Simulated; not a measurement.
# P_Ga in GaN (P6_3mc), charge +2, part 2 of 2

One charge state (+2) of a substitutional impurity in GaN (P6_3mc), run in a cell of 72 host atoms with 1 Ga taken out and 1 P put in.

Plane-wave PAW DFT, r2SCAN; relaxation and single points of a defect supercell at fixed charge in a uniform background.

So far: The starting structure; Relaxation, r2SCAN.

## Step 2: Relaxation, r2SCAN (continued)

Level of this step: plane-wave PAW DFT, r2SCAN; relaxation of all atoms of a defect supercell at fixed charge in a uniform background; PAW set soft_1.

Relaxation path:

```tsv
step	energy less that of the first step (eV)	largest force component (eV/Å)
1	0.0000	4.3680
2	-3.1372	3.4193
3	-4.6606	0.6700
4	-4.7166	0.2150
5	-4.7257	0.0373
6	-4.7253	0.0502
7	-4.7260	0.0057
```

Relaxation step 6 was tried and not accepted.

The atoms that moved most (Å, from the sites as typed, ahead of the random displacement, the mean shift of all atoms taken out):

```tsv
atom	dx	dy	dz	length
N40	0.001	0.000	-0.247	0.247
N43	-0.004	-0.232	0.075	0.243
N11	0.198	0.120	0.074	0.243
N35	-0.200	0.115	0.075	0.243
Ga42	-0.040	-0.007	0.021	0.046
Ga10	-0.015	0.038	0.021	0.046
Ga37	0.032	-0.019	-0.026	0.045
Ga26	-0.030	-0.027	0.021	0.045
```

The largest force component ends at 0.0057 eV/Å, within the tolerance of 0.02 eV/Å. The energy fell by 4.73 eV, counted from the randomly displaced start.

Neighbours of P34 at the end:

```tsv
atom	distance (Å)
N43	1.702
N11	1.703
N40	1.704
N35	1.705
Ga13	3.171
Ga45	3.172
Ga37	3.177
Ga9	3.188
Ga41	3.189
Ga33	3.192
Ga58	3.193
Ga26	3.193
Ga42	3.196
Ga10	3.197
Ga66	3.197
Ga2	3.197
```

## Step 3: Single point on the relaxed structure

Defect states can disperse in a cell of this size, so the energy is taken again at a 2×2×2 shifted mesh, on the relaxed structure. This run also reports how far each state near the gap is spread.

The sampling is now a 2×2×2 shifted mesh.

qp2.point/input.yaml reads:

```yaml
crystal:
  checkpoint: "../qp2.relax.run"
  host: checkpoint
total_charge: 2
basis:
  ecutwfc: 500
  xc_grid: 2
hamiltonian:
  xc: r2scan
  pseudopotentials: { kind: paw, paw: { folder: soft_1 } }
kpoints:
  mp_grid: { grid: [2, 2, 2], shift: [0.5, 0.5, 0.5] }
scf:
  occupations: { method: fermi_dirac, width: 0.01 }
  max_iter: 80
output:
  forces: true
  eigenvalues: true
  charged_corrections:
    epsilon: [5.83, 5.83, 6.02]
    static_epsilon: [10.1, 10.1, 11.19]
    defect_position: [0.444444, 0.555556, 0.499553]
  eigenstates: { localisation: true }
  populations: true
  band_densities: [{ bands: [v1, v1] }, { bands: [c1, c1] }]
  write_density: true
  write_potential: true
  volumetric_format: npy
checkpoint:
  read: "../qp2.relax.run"
  write: "../qp2.point.run"
  compress: false
  write_wavefunctions: false
  write_every: 100000
```

On the command line:

```console
$ dft run input.yaml --threads 8 --pin off --max-ram 15073MiB --backend cpu --events-out ev --progress --plain --runs-dir out
```

Numbers of over 12 decimals in the logs are rounded to 6 here.

Log:

```text
[...]
crystal.checkpoint: the structure is that of <dir>, a `relax` run, at its step 7: its result, under r2scan at a charge of 2 e; 72 atoms read, 0 with a starting moment; crystal.structure_sha256 for this input is
[...]
Crystal: 72 atoms, lattice volume = 818.845 Å³
Basis set: ecut = 500 eV, 20899 PW (Γ), exchange–correlation on 144×144×160 points (8 copies of the dense FFT grid, shifted against one another)
Bands: 391, of which v1, the nominal top of the filled ones, is band 319 counted from 1 (318 counted from 0)
Symmetry: 1 space group operations
[...]
k-points: 4 of 8 (time reversal used)
[...]
Stability of the state it starts from, as read at its close in the unpolarized treatment: not read negative (Ritz values of 1 − χ₀K, real part plus size of imaginary part, from 0.99 to 1.4, by its mixing steps under no symmetry)
[...]
SCF iter   7: F=-147340.269191 eV  HF=-147340.269191 eV  |F-HF|=5.36e-8  |Δ(HF+E_count)|=   6.87e-8  Δρ=3.37e-6  dr2=8.60e-8  dr2_τ=1.34e-8  ethr=1.57e-11  ⟨swp⟩=11.5  Hψ=12598  notcnv=0
SCF 1 converged in 7 iterations: F = -147340.269191 eV  dr2 = 8.60e-8
[...]
SCF converged after 7 iterations
Free energy (F): -147340.269191 eV
[...]
Internal energy: -147340.269191 eV  (E = F + TS)
E sigma→0 (E₀):  -147340.269191 eV
Fermi energy:    10.923012 eV
[...]
--- Forces (eV/Å), atoms counted from 1 ---
  atom   1  Ga    -0.00811286     0.00559299     0.00290241
  atom   2  Ga     0.01440698     0.01853219    -0.00252528
  [... 6 atoms left out ...]
  atom   9  Ga    -0.00581281     0.00290727     0.00115202
  [... 1 atom left out ...]
  atom  11  N      0.05135627    -0.04100824     0.03456422
  [... 1 atom left out ...]
  atom  13  Ga    -0.02062043     0.00229903     0.01325205
  [... 12 atoms left out ...]
  atom  26  Ga     0.00506008    -0.01828153     0.00767278
  [... 7 atoms left out ...]
  atom  34  P     -0.00069766    -0.00161718    -0.00064537
  atom  35  N     -0.08158567     0.05027849     0.02542791
  [... 1 atom left out ...]
  atom  37  Ga    -0.00646534    -0.00022856     0.00231305
  [... 2 atoms left out ...]
  atom  40  N      0.01166127    -0.00865067    -0.10414816
  [... 2 atoms left out ...]
  atom  43  N      0.05495516    -0.02180355     0.02752820
  [... 1 atom left out ...]
  atom  45  Ga    -0.01247913     0.01636924     0.00863636
  [... 27 atoms left out ...]
  max |Σ_I F_I| component: 8.78e-3 eV/Å
[...]
F Makov-Payne    = n/a  (the rows are of the electrons' constant alone; dft place-levels tells what screens the charge)
[...]
--- Band table (eV) ---
[...]
[... further k-points left out ...]
--- Löwdin populations: 72 sites ---
  site symbol       q [e]
     0     Ga     12.1278
     1     Ga     12.1295
  [... 6 atoms left out ...]
     8     Ga     12.1342
  [... 1 atom left out ...]
    10      N      5.7974
  [... 1 atom left out ...]
    12     Ga     12.1299
  [... 12 atoms left out ...]
    25     Ga     12.1294
  [... 7 atoms left out ...]
    33      P      3.2772
    34      N      5.7967
  [... 1 atom left out ...]
    36     Ga     12.1301
  [... 2 atoms left out ...]
    39      N      5.8053
  [... 2 atoms left out ...]
    42      N      5.7974
  [... 1 atom left out ...]
    44     Ga     12.1298
  [... 27 atoms left out ...]
  spilling = 0.001989 (of n_electrons = 638.000000)
--- Band densities, each state counted as filled ---
  window                                       electrons  max residual (eV)  cut levels
  bands: [v1, v1]                               2.000000             3.5e-9           0
  bands: [c1, c1]                               2.000000             9.2e-5           0
```

Run time: 1.7 min. Hardware: 8 threads of Arm Neoverse V2, shared host; peak memory 7.2 GiB; 13 min of CPU time.

The column dr2 measures how far the density is from self-consistency, as an energy; F and HF (Harris–Foulkes) agree once it is small.

Under r2SCAN at a 2×2×2 shifted mesh the largest force component on this structure is 0.10 eV/Å, so it isn't at rest in these settings.

States next to the filling edge at the first k-point, on the run's own zero (eigenstates.tsv). The participation number counts the atoms that a state is spread over, of 72; bands count from 0.

```tsv
spin	band	energy (eV)	occupation	participation	largest share on	share
both	313	8.708	2.00	38.8	N4	0.06
both	314	8.791	2.00	39.5	N31	0.05
both	315	8.824	2.00	38.5	N39	0.06
both	316	8.882	2.00	40.7	N56	0.04
both	317	9.060	2.00	42.1	N51	0.04
both	318	9.139	2.00	36.7	N55	0.05
both	319	13.132	0.00	63.4	N35	0.03
both	320	13.695	0.00	39.6	P34	0.06
both	321	13.915	0.00	55.5	N40	0.04
both	322	14.038	0.00	46.4	Ga42	0.06
both	323	14.150	0.00	54.6	P34	0.05
```

Under r2SCAN at the first k-point of a 2×2×2 shifted mesh, the highest filled state is spread over 37 of 72 atoms, and the lowest empty one, 3.99 eV above it, is spread over 63 of 72 atoms.

Valence electrons by atom (Löwdin), nearest atoms first, with the excess over far atoms of the same element, which can also hold differences between inequivalent host sites (the log counts sites from 0):

```tsv
atom	distance from the centre (Å)	electrons	excess
P34	0.00	3.277	-
N11	1.70	5.797	-0.005
N40	1.70	5.805	0.003
N35	1.70	5.797	-0.005
N43	1.71	5.797	-0.005
Ga13	3.17	12.130	0.000
Ga45	3.17	12.130	0.000
Ga37	3.17	12.130	0.000
```

Smooth density of the highest filled band in the ac plane at fractional y = 0.556, through the centre, with atoms of Ga and N and P within 0.45 Å of it.

Values in units of 1e-2 Å⁻³, 13 rows by 16 columns, each cell a mean:
```
0.4 0.3 0.3 0.4 0.8 0.4 0.2 0.4 0.2 0.6 0.7 0.2 0.5 0.2 0.7 1.0
0.2 0.0 0.0 0.2 0.3 0.2 0.0 0.0 0.1 0.3 0.3 0.1 0.0 0.1 0.3 0.4
0.0 0.0 0.0 0.0 0.0 0.0 0.0 0.0 0.0 0.0 0.0 0.0 0.0 0.0 0.0 0.0
0.3 0.8 1.0 0.3 0.0 0.0 0.1 0.1 0.1 0.0 0.1 0.5 0.9 0.8 0.1 0.0
0.2 0.7 0.6 0.2 0.0 0.1 0.6 0.6 0.3 0.0 0.1 0.4 0.6 0.6 0.1 0.0
0.0 0.0 0.0 0.0 0.0 0.0 0.1 0.0 0.1 0.0 0.0 0.0 0.0 0.0 0.0 0.0
0.0 0.2 0.1 0.0 0.1 0.1 0.0 0.0 0.0 0.1 0.0 0.0 0.3 0.1 0.1 0.1
0.1 0.0 0.0 0.0 0.1 0.1 0.0 0.0 0.0 0.1 0.0 0.0 0.0 0.0 0.1 0.2
0.0 0.0 0.0 0.0 0.0 0.0 0.0 0.0 0.0 0.0 0.0 0.0 0.0 0.0 0.0 0.0
0.2 0.2 0.3 0.2 0.0 0.1 0.1 0.1 0.2 0.0 0.1 0.2 0.2 0.3 0.1 0.0
0.5 1.9 2.0 0.5 0.0 0.2 1.3 1.4 0.8 0.1 0.1 1.1 1.9 1.7 0.2 0.0
0.1 0.1 0.1 0.1 0.0 0.0 0.1 0.1 0.1 0.0 0.0 0.1 0.1 0.1 0.0 0.0
0.1 0.7 0.6 0.1 0.1 0.1 0.2 0.6 0.1 0.1 0.1 0.1 1.0 0.2 0.1 0.2
```
Columns run along a (9.5 Å), rows up along c (10.4 Å). Atoms in or near the plane, at fractional coordinates: Ga at (0.11, 0.50), N at (0.11, 0.19), Ga at (0.11, 0.00), N at (0.11, 0.69), P at (0.44, 0.50), N at (0.44, 0.18), Ga at (0.44, 0.00), N at (0.44, 0.66), Ga at (0.78, 0.50), N at (0.78, 0.19), Ga at (0.78, 0.00), N at (0.78, 0.69).

Smooth density of the lowest empty band in the ac plane at fractional y = 0.556, through the centre, with atoms of Ga and N and P within 0.45 Å of it.

Ten even steps from '_' (-1.55 × 1e-2 Å⁻³) to '@' (3.28 × 1e-2 Å⁻³), each cell a mean:
```
------::----------------::----------------::----------
------------------------------------------------------
------------------------------------------------------
------------------------------------------------------
--------------======----------====--------------------
--------------======----------======------------------
----++**++------------==++==----------==++**==--------
--==##@@**----------==%%@@##----------==%%%%**--------
----++**==----------==##%%**------------++**==--------
------------------------==----------------------------
--------==----------==========--------==--------------
--==::__--==--------====--====--------==::__----------
--==--::==----------======++==--------==--::==--------
----======----------==++++==----------========--------
----======------------======------------======--------
------------------------------------------------------
------------------------------------------------------
------==----------------------------------==----------
--==**%%**----------==**##++----------==##%%++--------
--==**%%**----------==**##++----------++####++--------
----======------------======------------====----------
------------------------------------------------------
------------------------------------------------------
----::..--------------::::--------------::..----------
```
Columns run along a (9.5 Å), rows up along c (10.4 Å). Atoms in or near the plane, at fractional coordinates: Ga at (0.11, 0.50), N at (0.11, 0.19), Ga at (0.11, 0.00), N at (0.11, 0.69), P at (0.44, 0.50), N at (0.44, 0.18), Ga at (0.44, 0.00), N at (0.44, 0.66), Ga at (0.78, 0.50), N at (0.78, 0.19), Ga at (0.78, 0.00), N at (0.78, 0.69).

Electrostatic potential energy in the ac plane at fractional y = 0.556, through the centre, with atoms of Ga and N and P within 0.45 Å of it. With pseudopotentials it is smooth inside the atoms' cores, unlike the true potential.

Values in eV, 13 rows by 16 columns, each cell a mean:
```
  5  18  17   6  11   7  13  23   6  10  10   6  22  10   9  11
 12   9   9  12  12  12   9   8  11  12  12  11   9  10  12  12
 10  12  12   9   5   8  12  12  10   6   7  11  12  12   7   5
  6 -20 -18   6   3   7  -1 -10   6   4   4   0 -25  -7   6   4
 10 -16 -13  10  11  11 -16 -32   1  11  11   3 -21  -3  12  12
  6  11   9   7  12   9 -10 -20   0  11  11   5  13   6  10  12
  4  33  29   4   9   3 -32 -37 -16   8   9  10  36  19   6  11
  9   5   5   9  10   8  -1  -8   5   9  11   6   5   6  11  12
 12  12  12  11  10  11  12  12  12  10  10  12  12  12  11  10
  8   1   1   7   2   5   6   1   8   2   3   8  -2   6   5   2
  7 -29 -28   7   7   9 -18 -35  -1   7   8  -5 -36 -13   9   8
 11   1   2  11  13  12   4  -3   9  12  12   8  -1   6  12  13
  4  26  24   4  12   6  16  28   6  11  10   9  31  14   8  12
```
Columns run along a (9.5 Å; values clipped at the 3rd and 97th percentile), rows up along c (10.4 Å). Atoms in or near the plane, at fractional coordinates: Ga at (0.11, 0.50), N at (0.11, 0.19), Ga at (0.11, 0.00), N at (0.11, 0.69), P at (0.44, 0.50), N at (0.44, 0.18), Ga at (0.44, 0.00), N at (0.44, 0.66), Ga at (0.78, 0.50), N at (0.78, 0.19), Ga at (0.78, 0.00), N at (0.78, 0.69).

From the caveats of place-levels on the r2SCAN run of this state at a 2×2×2 shifted mesh, each cut to its opening words:

- charge +2: it parts from the run at its places by a charge that spreads by about 3.1 Å along one vector (1.4 Å or more is wide), by its potential at epsilon [5.83, 5.83, [...]
- charge +2: its alignment with the host at atomic sites is doubtful: the mean over the far sites moves by -0.0589 eV from their farther parts to their nearer, more than [...]

## Step 4: Outcome

| Quantity | Value |
| --- | --- |
| charge | +2 |
| total moment | none, the run has no spin polarisation |
| energy gained in the first finished relaxation of this state as set up | 4.73 eV, from the randomly displaced start |
| largest displacement from the ideal sites | 0.25 Å |
| neighbours of P34 | N 1.70, N 1.70, N 1.70, N 1.71, Ga 3.17, Ga 3.17, Ga 3.18, Ga 3.19, Ga 3.19, Ga 3.19, Ga 3.19, Ga 3.19, Ga 3.20, Ga 3.20 Å |
| move of P34 off its site | 0.00 Å |
| highest filled state at the first k-point | spread over 37 of 72 atoms |
| lowest empty state at the first k-point | 3.99 eV above it, spread over 63 of 72 atoms |

What this shows: At charge +2 the cell relaxes by 4.73 eV from its start (a figure that depends in part on that start) in its first finished relaxation; after the last one (r2SCAN) atoms stand up to 0.25 Å from the ideal sites; at the first k-point the highest filled state is spread over 37 of 72 atoms and the lowest empty one lies 3.99 eV above it. place-levels (r2SCAN) holds charge +2 at 0 μB, and puts (+2/+1) at 3.37 eV (no change of the lowest state) above the valence top, with a gap of 2.35 eV. The energy fell by 4.726 eV from the randomly displaced start; against the sites as typed, N40 ends farthest off, by 0.25 Å, once the mean shift is taken out. Against a neutral run at the same places, place-levels reads the difference in charge as wide (3.08 Å where it is widest against the cell, wide from 1.43 Å); the carrier so read can be that of either run. What this leaves open: r2SCAN makes the gap too small and tends to spread out bound carriers; force components of up to 0.10 eV/Å remain in a run at the final settings.

[Logs are printed without paths, hosts, clocks, repeated set-up lines and the standing remarks that a program may print on its own settings, such as how far it seeks lower states.]

[Hosts, paths, dates, database ids (printed as entryN), source tags and the programs' standing remarks are cut or masked in the printed files.]

[A defect's name tells the site on which it was built; relaxed atoms can leave that site.]

[For some hosts the program warned that the k-mesh of the response run may be too coarse for force constants and the static dielectric constant; such warnings are not shown here.]
